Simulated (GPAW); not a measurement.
## SnS: G0W0 with GPAW, start to end

Wanted: ground state, empty states, screening and self-energy for SnS.

Program: GPAW 26.7.0. Level of theory: PBE and many-body steps on it, plane waves. Results are calculated unless marked as measured.

Most raw output is cut from this account.

## Step 1: Starting point

The cell holds 4 atoms: 2 Sn and 2 S. Cell: a = 3.987 Å, b = 4.334 Å, c = 13.900 Å, α = 90.0°, β = 90.0°, γ = 90.0°. It derives from SnS. Vacuum lies along c.

Coordinates:

```
Sn S
1.0
     3.98700    0.00000    0.00000
     0.00000    4.33400    0.00000
     0.00000    0.00000   13.90000
Sn S
2 2
Cartesian
  0.9968 1.6478 5.4873
  2.9903 3.8148 8.4127
  0.9968 2.0773 8.0790
  2.9903 4.2443 5.8210
```

## Step 2: Ground state

This step: GPAW 26.7.0; DFT, PBE, plane waves, PAW.

The ground-state density comes first.

The input, run.py:

```python
import json
import numpy as np
from gpaw.mpi import world
from ase import Atoms
from gpaw import GPAW, PW, FermiDirac

atoms = Atoms(['Sn', 'Sn', 'S', 'S'],
    cell=[[3.9870000000, 0.0000000000, 0.0000000000],
      [0.0000000000, 4.3340000000, 0.0000000000],
      [0.0000000000, 0.0000000000, 13.9000000000]],
    scaled_positions=[[0.2500000000, 0.3802000000, 0.3947683453],
      [0.7500000000, 0.8802000000, 0.6052316547],
      [0.2500000000, 0.4793000000, 0.5812201439],
      [0.7500000000, 0.9793000000, 0.4187798561]],
    pbc=(True, True, False))
calc = GPAW(mode=PW(450),
    xc='PBE',
    kpts={'size': (8, 8, 1), 'gamma': True},
    occupations=FermiDirac(0.001),
    nbands=-8,
    convergence={'density': 1e-6, 'bands': -3},
    maxiter=100,
    txt='gs.txt')
atoms.calc = calc
res = {'energy': atoms.get_potential_energy(), 'forces': atoms.get_forces(), 'stress': atoms.get_stress()}
kpts = calc.get_ibz_k_points()
res['kpts'] = kpts
res['eigenvalues'] = [calc.get_eigenvalues(kpt=k) for k in range(len(kpts))]
res['n_electrons'] = calc.get_number_of_electrons()
calc.write('gs.gpw')

if world.rank == 0:
    with open('result.json', 'w') as f:
        json.dump(res, f, default=lambda x: x.tolist())
```

Started as:

```console
$ mpirun -n 8 gpaw python run.py
```

Wall time 47 s (8 MPI ranks of Arm Neoverse V1, shared host); peak memory 1.5 GiB.

This step gave:

- total energy: -17.83 eV
- gap: 1.523 eV
- k of the valence top: 0, 0.375, 0
- k of the conduction bottom: 0, 0, 0
- least direct gap: 1.639 eV

The gap is indirect, with the least direct gap 0.12 eV higher.

## Step 3: Bands along the symmetry lines

The cheap functional maps the bands first; the places of the edges decide which points the dearer methods must see.

The input, run.py:

```python
import json
import numpy as np
from gpaw.mpi import world
from gpaw import GPAW

path = [[0.000000, 0.000000, 0.000000],
    [0.062500, 0.000000, 0.000000],
    [0.125000, 0.000000, 0.000000],
    [0.187500, 0.000000, 0.000000],
    [0.250000, 0.000000, 0.000000],
    [0.312500, 0.000000, 0.000000],
    [0.375000, 0.000000, 0.000000],
    [0.437500, 0.000000, 0.000000],
    [0.500000, 0.000000, 0.000000],
    [0.500000, 0.062500, 0.000000],
    [0.500000, 0.125000, 0.000000],
    [0.500000, 0.187500, 0.000000],
    [0.500000, 0.250000, 0.000000],
    [0.500000, 0.312500, 0.000000],
    [0.500000, 0.375000, 0.000000],
    [0.500000, 0.437500, 0.000000],
    [0.500000, 0.500000, 0.000000],
    [0.437500, 0.500000, 0.000000],
    [0.375000, 0.500000, 0.000000],
    [0.312500, 0.500000, 0.000000],
    [0.250000, 0.500000, 0.000000],
    [0.187500, 0.500000, 0.000000],
    [0.125000, 0.500000, 0.000000],
    [0.062500, 0.500000, 0.000000],
    [0.000000, 0.500000, 0.000000],
    [0.000000, 0.437500, 0.000000],
    [0.000000, 0.375000, 0.000000],
    [0.000000, 0.312500, 0.000000],
    [0.000000, 0.250000, 0.000000],
    [0.000000, 0.187500, 0.000000],
    [0.000000, 0.125000, 0.000000],
    [0.000000, 0.062500, 0.000000],
    [0.000000, 0.000000, 0.000000]]
calc = GPAW('gs.gpw').fixed_density(kpts=path,
    symmetry='off',
    nbands=30,
    convergence={'bands': 26},
    txt='bands.txt')
res = {}
kpts = calc.get_ibz_k_points()
res['kpts'] = kpts
res['eigenvalues'] = [calc.get_eigenvalues(kpt=k) for k in range(len(kpts))]
res['n_electrons'] = calc.get_number_of_electrons()

if world.rank == 0:
    with open('result.json', 'w') as f:
        json.dump(res, f, default=lambda x: x.tolist())
```

Started as:

```console
$ mpirun -n 8 gpaw python run.py
```

It took 92 s on 8 MPI ranks; peak memory 1.6 GiB; 3.8 min of CPU time.

This step gave:

```
gap                        : 1.523 eV
k of the valence top       : 0, 0.375, 0
k of the conduction bottom : 0, 0, 0
least direct gap           : 1.639 eV
```

The gap is 1.523 eV, as in the run before at this level.

The electronic bands at the labelled points (eV, zero at the top of the highest filled band):

```csv
point,band 17,band 18,band 19,band 20,band 21,band 22,band 23,band 24
Γ,-3.00,-1.81,-1.75,-0.12,1.52,3.19,3.58,3.93
halfway,-2.54,-1.75,-0.89,-0.46,2.04,2.39,3.45,3.64
X,-1.93,-1.93,-0.60,-0.60,1.80,1.80,2.92,2.92
halfway,-2.48,-2.48,-1.22,-1.22,2.60,2.60,3.77,3.77
S,-3.38,-3.38,-1.43,-1.43,3.36,3.36,4.52,4.52
halfway,-2.31,-2.31,-1.09,-1.09,2.80,2.80,3.97,3.97
Y,-1.97,-1.97,-0.30,-0.30,2.00,2.00,3.34,3.34
halfway,-2.38,-1.72,-0.60,-0.55,2.09,2.38,3.27,3.70
Γ,-3.00,-1.81,-1.75,-0.12,1.52,3.19,3.58,3.93
```

## Step 4: Empty states on the mesh, 6×4×1 mesh, 263 bands

The sums over transitions need many empty states on a uniform mesh; this step solves for them.

The input, run.py:

```python
import json
import numpy as np
from gpaw.mpi import world
from gpaw import GPAW

calc = GPAW('gs.gpw').fixed_density(kpts={'size': (6, 4, 1), 'gamma': True},
    nbands=306,
    convergence={'bands': 263},
    update_fermi_level=True,
    txt='nscf.txt')
calc.write('full.gpw', mode='all')
res = {}
kpts = calc.get_ibz_k_points()
res['kpts'] = kpts
res['eigenvalues'] = [calc.get_eigenvalues(kpt=k) for k in range(len(kpts))]
res['n_electrons'] = calc.get_number_of_electrons()

if world.rank == 0:
    with open('result.json', 'w') as f:
        json.dump(res, f, default=lambda x: x.tolist())
```

Started as:

```console
$ mpirun -n 8 gpaw python run.py
```

It took 4 min on 8 MPI ranks; peak memory 2.5 GiB; 26 min of CPU time.

This step gave:

```
gap                                                           : 1.639 eV
k of the valence top                                          : 0, 0, 0
k of the conduction bottom                                    : 0, 0, 0
least direct gap                                              : 1.639 eV
k points computed                                             : 14
lowest point of the top converged band, above the valence top : 56.0822 eV
```

On this mesh the gap is 1.639 eV. The earlier step found 1.523 eV, so this mesh misses an edge.

## Step 5: Screening and self-energy, 6×4×1 mesh, 117 bands, screening to 36 eV

G0W0 replaces the xc potential by the self-energy, built once from these orbitals. Only a window of levels is corrected, while the sums run over the empty bands that the input names.

This step: G0W0 on PBE, plane waves, PAW.

The input, run.py:

```python
import json
import numpy as np
from gpaw.mpi import world
from gpaw.response.g0w0 import G0W0

gw = G0W0('full.gpw',
    filename='gw',
    kpts=[0],
    bands=(18, 22),
    ecut=36,
    nbands=117,
    truncation='2D',
    integrate_gamma='sphere',
    q0_correction=True,
    frequencies={'type': 'nonlinear', 'domega0': 0.15, 'omega2': 15.0},
    eta=0.1,
    nblocksmax=True)
gw.calculate()
res = {mode: {k: v for k, v in r.items() if k != 'sigma_eskwn'}
       for mode, r in gw.all_results.items()}

if world.rank == 0:
    with open('result.json', 'w') as f:
        json.dump(res, f, default=lambda x: x.tolist())
```

Started as:

```console
$ mpirun -n 8 gpaw python run.py
```

The job ended after 2.7 min (8 MPI ranks; peak memory 2.8 GiB; 16 min of CPU time).

Numbers from this step:

```yaml
g0w0_gap_on_the_points_computed: 2.449 eV
least_direct_g0w0_gap_on_the_computed_points: 2.449 eV
z_at_the_valence_top: 0.7382
z_at_the_conduction_bottom: 0.7738
starting_gap_on_the_mesh: 1.639 eV
k_of_the_valence_top: 0, 0, 0
k_of_the_conduction_bottom: 0, 0, 0
```

The gap on the mesh goes from 1.64 eV to 2.45 eV, a correction of +0.81 eV. The start differs from the 1.52 eV found before because the two sample other k points.

Limits: finite bands, cutoff and mesh; no spin-orbit coupling. v1 is the top filled band, c1 the lowest empty one. Levels before and after the correction, in eV, zero at the valence-band top of each column:

|  | conduction bottom | valence top |
| --- | --- | --- |
| Kohn-Sham | 1.64 | 0.00 |
| G0W0 | 2.45 | 0.00 |

```
           level  energy (eV)
Kohn-Sham   Γ v2       -1.633
Kohn-Sham   Γ v1        0.000
Kohn-Sham   Γ c1        1.639
Kohn-Sham   Γ c2        3.302
     G0W0   Γ v2       -1.800
     G0W0   Γ v1        0.000
     G0W0   Γ c1        2.449
     G0W0   Γ c2        4.228
```

## Step 6: Where the time went

Times are wall times on 8 MPI ranks of Arm Neoverse V1, shared host. The host was busy with other work, so they are no guide to cost.

```csv
step,time,share,memory (GiB)
ground state,47 s,9 %,1.5
bands along the symmetry lines,92 s,17 %,1.6
empty states on the mesh,4 min,44 %,2.5
screening and self-energy,2.7 min,30 %,2.8
```

## Step 7: Results

```yaml
pbe_gap: 1.52 eV, indirect
g0w0_gap_on_the_mesh: 2.45 eV
g0w0_gap_over_the_zone_rigid_shift: 2.33 eV
gw_settings: 6×4×1 mesh, 117 bands, screening to 36 eV, full frequency, Hilbert transform
known_limits: not at the basis limit; no spin-orbit coupling
```

**Reading.** G0W0 moves the gap on the mesh from 1.64 eV to 2.45 eV (+0.81 eV), with Z of 0.74 and 0.77 at the edges. The mesh misses the band edges by 0.12 eV in all; a rigid shift gives 2.33 eV for the zone. Only 1 of the mesh's irreducible points was corrected, so a valley elsewhere could overtake. Bands and cutoff are finite, so the gap is not at the basis limit. The miss can reach some tenths of an eV and take either sign; the mesh is an error of its own. These stock PAW sets were not made for GW. In the G0W0 run levels were corrected at 1 k point alone, so a gap called «on the mesh» is the least over those, and an edge elsewhere would be missed. A denser mesh or path gives a starting gap of 1.52 eV: the GW mesh misses a band edge, so its gaps are not the fundamental one. Mesh or cutoff lie under what a gap needs, so these runs test behaviour and cost; their gaps are not to be quoted. The many-body steps are scalar-relativistic: spin-orbit coupling is not in them.

[Paths, hosts, dates, memory and timing lines, banners, echoed tables and standing remarks are left out of the program output.]

[Logs are printed without paths, hosts, clocks, repeated set-up lines and the standing remarks that a program may print on its own settings, such as how far it seeks lower states.]

[Runs of the session that timed out or met a known fault of the program may be left out.]

[Hosts, paths, dates, database ids (printed as entryN), source tags and the programs' standing remarks are cut or masked in the printed files.]
